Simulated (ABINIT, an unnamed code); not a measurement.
**SiC (Moissanite): changed settings of a GW run in ABINIT**

A base run on SiC (Moissanite), then changed inputs.

Main program and level: ABINIT 10.8.3; PBE and many-body steps on it, plane waves.

## Step 1: Set-up

It takes space group P6_3mc (No. 186, hexagonal). Conventional cell: a = 3.076 Å, b = 3.076 Å, c = 5.048 Å, α = 90.00°, β = 90.00°, γ = 120.00°. Nearest to Si lie 4 C at 1.87 to 1.94 Å. Nearest to C lie 4 Si at 1.87 to 1.94 Å. Farther neighbours are not listed.

As a file:

```cif
data_structure
_symmetry_space_group_name_H-M 'P6_3mc'
_symmetry_Int_Tables_number 186
_cell_length_a 3.0760
_cell_length_b 3.0760
_cell_length_c 5.0480
_cell_angle_alpha 90.000
_cell_angle_beta 90.000
_cell_angle_gamma 120.000
_cell_volume 41.36
loop_
_atom_site_label
_atom_site_type_symbol
_atom_site_symmetry_multiplicity
_atom_site_Wyckoff_symbol
_atom_site_fract_x
_atom_site_fract_y
_atom_site_fract_z
_atom_site_occupancy
Si1 Si 2 b 0.33333 0.66667 0.00000 1
C1 C 2 b 0.33333 0.66667 0.38500 1
```

The cell and positions come from the Crystallography Open Database and are kept as given unless a step says otherwise.

## Step 2: Screening, 6×6×4 mesh, 227 bands, screening to 247.6 eV

This step: ABINIT 10.8.3; RPA screening on PBE, plane waves, norm-conserving pseudopotentials.

The RPA dielectric matrix is built and inverted for each q.

File run.abi:

```
acell 3*1.0 Angstrom
rprim 
  3.075999999976 0.000000000005 0.000000000000
  -1.537999999993 2.663894142018 0.000000000000
  0.000000000000 0.000000000000 5.048000000000
ntypat 2
znucl 14 6
natom 4
typat 1 1 2 2
xred 
  0.333333333333 0.666666666667 0.000000000000
  0.666666666667 0.333333333333 0.500000000000
  0.333333333333 0.666666666667 0.385000000000
  0.666666666667 0.333333333333 0.885000000000
pp_dirpath "pseudos"
pseudos "Si.upf, C.upf"
ecut 37
ngkpt 6 6 4
nshiftk 1
shiftk 0 0 0
kptopt 1
chksymbreak 0
istwfk *1
occopt 1
irdwfk 1
optdriver 3
nband 227
ecuteps 9.1
inclvkb 2
awtr 1
symchi 1
indata_prefix "in"
outdata_prefix "out"
tmpdata_prefix "tmp"
```

Launch:

```sh
OMP_NUM_THREADS=1 mpirun -n 4 abinit run.abi > log
```

Log:

```text
.Version 10.8.3 of ABINIT. v10.8.2 released Aug 2026.

 Symmetries : space group P6_3 m c (#186); Bravais hP (primitive hexag.)
[... echo of the input left out ...]
== DATASET  1 ==================================================================
-   mpi_nproc: 4, omp_nthreads: 1 (-1 if OMP is not activated)

--- !DatasetInfo
iteration_state: {dtset: 1, }
dimensions: {natom: 4, nkpt: 21, mband: 227, nsppol: 1, nspinor: 1, nspden: 1, mpw: 3018, }
cutoff_energies: {ecut:  37.0, pawecutdg:  -1.0, }
electrons: {nelect:   1.60000000E+01, charge:   0.00000000E+00, occopt:   1.00000000E+00, tsmear:   1.00000000E-02, }

 SCREENING: Calculation of the susceptibility and dielectric matrices

 Based on a program developped by R.W. Godby, V. Olevano, G. Onida, and L. Reining.
 Incorporated in ABINIT by V. Olevano, G.-M. Rignanese, and M. Torrent.
.Using double precision arithmetic ; gwpc =  8

[... cell and pseudopotentials left out ...]
--------------------------------------------------------------------------------

 ==== K-mesh for the wavefunctions ====
 Number of points in the irreducible wedge :    21
[... list of points left out ...]
 Together with 12 symmetry operations and time-reversal symmetry
 yields   144 points in the full Brillouin Zone.

 ==== Q-mesh for the screening function ====
 Number of points in the irreducible wedge :    21
[... list of points left out ...]
 Together with 12 symmetry operations and time-reversal symmetry
 yields   144 points in the full Brillouin Zone.

 setmesh: FFT mesh size selected  =    24x   24x   40
          total number of points  =        23040

 vcoul_init : cutoff-mode = AUXILIARY_FUNCTION
 q-points for optical limit:   1
     1)      0.000010    0.000020    0.000030

- screening: taking advantage of time-reversal symmetry
- Maximum band index for partially occupied states nbvw = 8
- Remaining bands to be divided among processors   nbcw = 219
- Number of bands treated by each node ~54

 Number of electrons calculated from density =   16.0000; Expected =   16.0000
 average of density, n =  0.057319
 r_s =    1.6089
 omega_plasma =   23.0944 [eV]

 calculating chi0 at frequencies [eV] :
  1    0.000000E+00    0.000000E+00
  2    0.000000E+00    2.309436E+01

--------------------------------------------------------------------------------
  q-point number  1        q = ( 0.000000, 0.000000, 0.000000) [r.l.u.]
--------------------------------------------------------------------------------
[... chi0 elements left out ...]
 For q-point:  0.000010 0.000020 0.000030
  dielectric constant =   6.8433
  dielectric constant without local fields =   7.4946

  Average fulfillment of the sum rule on Im[epsilon] for q-point    1 :     93.90  [%]
[... wings left out ...]
  q-point number  2        q = ( 0.166667, 0.000000, 0.000000) [r.l.u.]
--------------------------------------------------------------------------------
[... chi0 elements left out ...]
  Average fulfillment of the sum rule on Im[epsilon] for q-point    2 :     96.17  [%]

 [... 19 further q-points ...]
```

The job ended after 6.6 min (4 MPI ranks of Intel Xeon Platinum 8488C (Sapphire Rapids), shared host; peak memory 2.6 GiB).

Numbers from this step:

- ε∞ with local fields, on this mesh, along the program's q direction: 6.843
- the same without local fields: 7.495
- plasma frequency: 23.09 eV
- plane waves in the screening matrix: 373

Local fields lower ε∞ by 9 %.

## Step 3: Base

The self-energy is evaluated for the states that the input lists, and the levels follow from it, in one-shot runs by the linearised quasiparticle equation.

This step: G0W0 on PBE, plane waves, norm-conserving pseudopotentials.

Changes to run.abi since step 2:

```diff
@@ -25,8 +25,19 @@
 irdwfk 1
-optdriver 3
+optdriver 4
 nband 227
+gwcalctyp 0
+ecutsigx 37
+symsigma 1
+nkptgw 3
+kptgw 
+  0.0000000000 0.0000000000 0.0000000000
+  0.3333333333 0.3333333333 0.0000000000
+  0.5000000000 0.0000000000 0.0000000000
+bdgw 
+  6 10
+  7 10
+  7 10
 ecuteps 9.1
-inclvkb 2
-awtr 1
-symchi 1
+irdscr 1
+ppmodel 1
 indata_prefix "in"
```

Log:

```text
.Version 10.8.3 of ABINIT. v10.8.2 released Aug 2026.

 Symmetries : space group P6_3 m c (#186); Bravais hP (primitive hexag.)
[... echo of the input left out ...]
== DATASET  1 ==================================================================
-   mpi_nproc: 4, omp_nthreads: 1 (-1 if OMP is not activated)

--- !DatasetInfo
iteration_state: {dtset: 1, }
dimensions: {natom: 4, nkpt: 21, mband: 227, nsppol: 1, nspinor: 1, nspden: 1, mpw: 3018, }
cutoff_energies: {ecut:  37.0, pawecutdg:  -1.0, }
electrons: {nelect:   1.60000000E+01, charge:   0.00000000E+00, occopt:   1.00000000E+00, tsmear:   1.00000000E-02, }

 SIGMA: Calculation of the GW corrections

 Based on a program developped by R.W. Godby, V. Olevano, G. Onida, and L. Reining.
 Incorporated in ABINIT by V. Olevano, G.-M. Rignanese, and M. Torrent.
.Using double precision arithmetic ; gwpc =  8

[... cell and pseudopotentials left out ...]
--------------------------------------------------------------------------------

 ==== K-mesh for the wavefunctions ====
 Number of points in the irreducible wedge :    21
[... list of points left out ...]
 Together with 12 symmetry operations and time-reversal symmetry
 yields   144 points in the full Brillouin Zone.

 ==== Q-mesh for screening function ====
 Number of points in the irreducible wedge :    21
[... list of points left out ...]
 Together with 12 symmetry operations and time-reversal symmetry
 yields   144 points in the full Brillouin Zone.

 vcoul_init : cutoff-mode = AUXILIARY_FUNCTION
 q-points for optical limit:   1
     1)      0.000010    0.000020    0.000030
 setmesh: FFT mesh size selected  =    27x   27x   54
          total number of points  =        39366

 Number of electrons calculated from density =   16.0000; Expected =   16.0000
 average of density, n =  0.057319
 r_s =    1.6089
 omega_plasma =   23.0944 [eV]

 === KS Band Gaps ===
  >>>> For spin  1
   Minimum direct gap =   4.0829 [eV], located at k-point      :   0.5000  0.0000  0.0000
   Fundamental gap    =   2.3294 [eV], Top of valence bands at :   0.0000  0.0000  0.0000
                                       Bottom of conduction at :   0.3333  0.3333  0.0000
 SIGMA fundamental parameters:
 PLASMON POLE MODEL  1
 number of plane-waves for SigmaX                 2997
 number of plane-waves for SigmaC and W            373
 number of plane-waves for wavefunctions          2997
 number of bands                                   227
 number of independent spin polarizations            1
 number of spinorial components                      1
 number of k-points in IBZ                          21
 number of q-points in IBZ                          21
 number of symmetry operations                      12
 number of k-points in BZ                          144
 number of q-points in BZ                          144
 number of frequencies for dSigma/dE                 9
 frequency step for dSigma/dE [eV]                0.25
 number of omega for Sigma on real axis              0
 max omega for Sigma on real axis  [eV]           0.00
 zcut for avoiding poles [eV]                     0.10

 EPSILON^-1 parameters (SCR file):
 dimension of the eps^-1 matrix on file            373
 dimension of the eps^-1 matrix used               373
 number of plane-waves for wavefunctions          2997
 number of bands                                   227
 number of q-points in IBZ                          21
 number of frequencies                               2
 number of real frequencies                          1
 number of imag frequencies                          1

 matrix elements of self-energy operator (all in [eV])

 Perturbative Calculation

--- !SelfEnergy_ee
iteration_state: {dtset: 1, }
kpoint     : [   0.000,    0.000,    0.000, ]
spin       : 1
KS_gap     :    4.620
QP_gap     :    5.500
Delta_QP_KS:    0.880
data: !SigmaeeData |
     Band     E0 <VxcDFT>   SigX SigC(E0)      Z dSigC/dE  Sig(E)    E-E0       E
        6   6.864 -15.055 -17.694   1.893   0.791  -0.264 -15.646  -0.591   6.273
        7   6.864 -15.055 -17.694   1.893   0.791  -0.264 -15.646  -0.591   6.273
        8   7.139 -14.882 -17.276   1.686   0.793  -0.261 -15.443  -0.561   6.577
        9  11.758 -12.188  -7.007  -4.785   0.805  -0.242 -11.869   0.319  12.077
       10  13.157 -12.746  -7.214  -5.184   0.793  -0.261 -12.470   0.276  13.433

--- !SelfEnergy_ee
iteration_state: {dtset: 1, }
kpoint     : [   0.333,    0.333,    0.000, ]
spin       : 1
KS_gap     :    6.371
QP_gap     :    7.430
Delta_QP_KS:    1.059
data: !SigmaeeData |
     Band     E0 <VxcDFT>   SigX SigC(E0)      Z dSigC/dE  Sig(E)    E-E0       E
        7   3.097 -12.979 -16.874   2.739   0.781  -0.280 -13.882  -0.903   2.194
[...]
--- !SelfEnergy_ee
iteration_state: {dtset: 1, }
kpoint     : [   0.500,    0.000,    0.000, ]
spin       : 1
KS_gap     :    4.083
QP_gap     :    5.034
Delta_QP_KS:    0.952
data: !SigmaeeData |
     Band     E0 <VxcDFT>   SigX SigC(E0)      Z dSigC/dE  Sig(E)    E-E0       E
[...]
8   5.651 -14.535 -17.688   2.213   0.788  -0.268 -15.276  -0.741   4.909
        9   9.734 -10.592  -6.058  -4.278   0.821  -0.219 -10.382   0.210   9.944
       10  11.338 -11.767  -6.941  -4.409   0.809  -0.237 -11.429   0.338  11.676

== END DATASET(S) ==============================================================
================================================================================

 -outvars: echo values of variables after computation  --------
           etotal      0.0000000000E+00
            nband         227
             nkpt          21
          spgroup         186
 [... the other variables as echoed above ...]

 Calculation completed.
```

Wall time 2 min (4 MPI ranks); peak memory 2.9 GiB; 7.9 min of CPU time.

Numbers from this step:

| Item | Value |
| --- | --- |
| G0W0 gap on the points computed | 3.048 eV |
| starting gap on the mesh | 2.329 eV |
| k of the valence top | 0, 0, 0 |
| k of the conduction bottom | 0.3333, 0.3333, 0 |
| Z at the valence top | 0.793 |
| Z at the conduction bottom | 0.825 |
| least direct G0W0 gap on the computed points | 5.035 eV |

The gap on the mesh goes from 2.33 eV to 3.05 eV, a correction of +0.72 eV.

(Continued in part 2 of 2.)

[Paths, hosts, dates, memory and timing lines, banners, echoed tables and standing remarks are left out of the program output.]

[Logs are printed without paths, hosts, clocks, repeated set-up lines and the standing remarks that a program may print on its own settings, such as how far it seeks lower states.]

[Runs of the session that timed out or met a known fault of the program may be left out.]

[Hosts, paths, dates, database ids (printed as entryN), source tags and the programs' standing remarks are cut or masked in the printed files.]

[G0W0 gaps are taken among the corrected bands and points alone; a level outside them can change the order at an edge.]

[Where the unnamed code stands beside ABINIT at settings called matched, ABINIT's density can come from a denser mesh and the files from another edition; pairs whose starting gaps differed by over 0.03 eV were left out, so agreement reads better than it is.]
